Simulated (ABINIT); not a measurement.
An input for ABINIT 10.8.3 (SnS2 (Berndtite-2T)):

```
acell 3*1.0 Angstrom
rprim 
  3.639000000016 -0.000000000004 0.000000000000
  -1.819500000005 3.151466444388 0.000000000000
  0.000000000000 0.000000000000 5.868000000000
ntypat 2
znucl 50 16
natom 3
typat 1 2 2
xred 
  0.000000000000 0.000000000000 0.000000000000
  0.333333333333 0.666666666667 0.250000000000
  0.666666666667 0.333333333333 0.750000000000
pp_dirpath "pseudos"
pseudos "Sn.upf, S.upf"
ecut 38
ngkpt 3 3 2
nshiftk 1
shiftk 0 0 0
kptopt 1
chksymbreak 0
istwfk *1
occopt 1
irdwfk 1
optdriver 4
nband 126
gwcalctyp 27
ecutsigx 38
symsigma 0
nkptgw 6
kptgw 
  0.0000000000 0.0000000000 0.0000000000
  0.3333333333 0.0000000000 0.0000000000
  0.3333333333 0.3333333333 0.0000000000
  0.0000000000 0.0000000000 0.5000000000
  0.3333333333 0.0000000000 0.5000000000
  0.3333333333 0.3333333333 0.5000000000
bdgw 
  12 31
  12 31
  12 31
  12 31
  12 31
  12 31
ecuteps 5
irdscr 1
rhoqpmix 0.3
indata_prefix "in"
outdata_prefix "out"
tmpdata_prefix "tmp"
```

The database entry behind the starting cell differs from later determinations by our own check (c about 0.5 % short), so it need not match the best structure at ambient conditions.

```sh
OMP_NUM_THREADS=1 mpirun -n 8 abinit run.abi > log
```

Question: How long will it take on 8 MPI ranks of AMD EPYC 7B13 (Zen 3), shared host, and how much memory?

It took 15 s; on shared hardware allow 7.5 s to 30 s. Peak host memory was 2.5 GiB.

[Paths, hosts, dates, memory and timing lines, banners, echoed tables and standing remarks are left out of the program output.]

[Logs are printed without paths, hosts, clocks, repeated set-up lines and the standing remarks that a program may print on its own settings, such as how far it seeks lower states.]

[Runs of the session that timed out or met a known fault of the program may be left out.]

[Hosts, paths, dates, database ids (printed as entryN), source tags and the programs' standing remarks are cut or masked in the printed files.]

[G0W0 gaps are taken among the corrected bands and points alone; a level outside them can change the order at an edge.]

[Where the unnamed code stands beside ABINIT at settings called matched, ABINIT's density can come from a denser mesh and the files from another edition; pairs whose starting gaps differed by over 0.03 eV were left out, so agreement reads better than it is.]
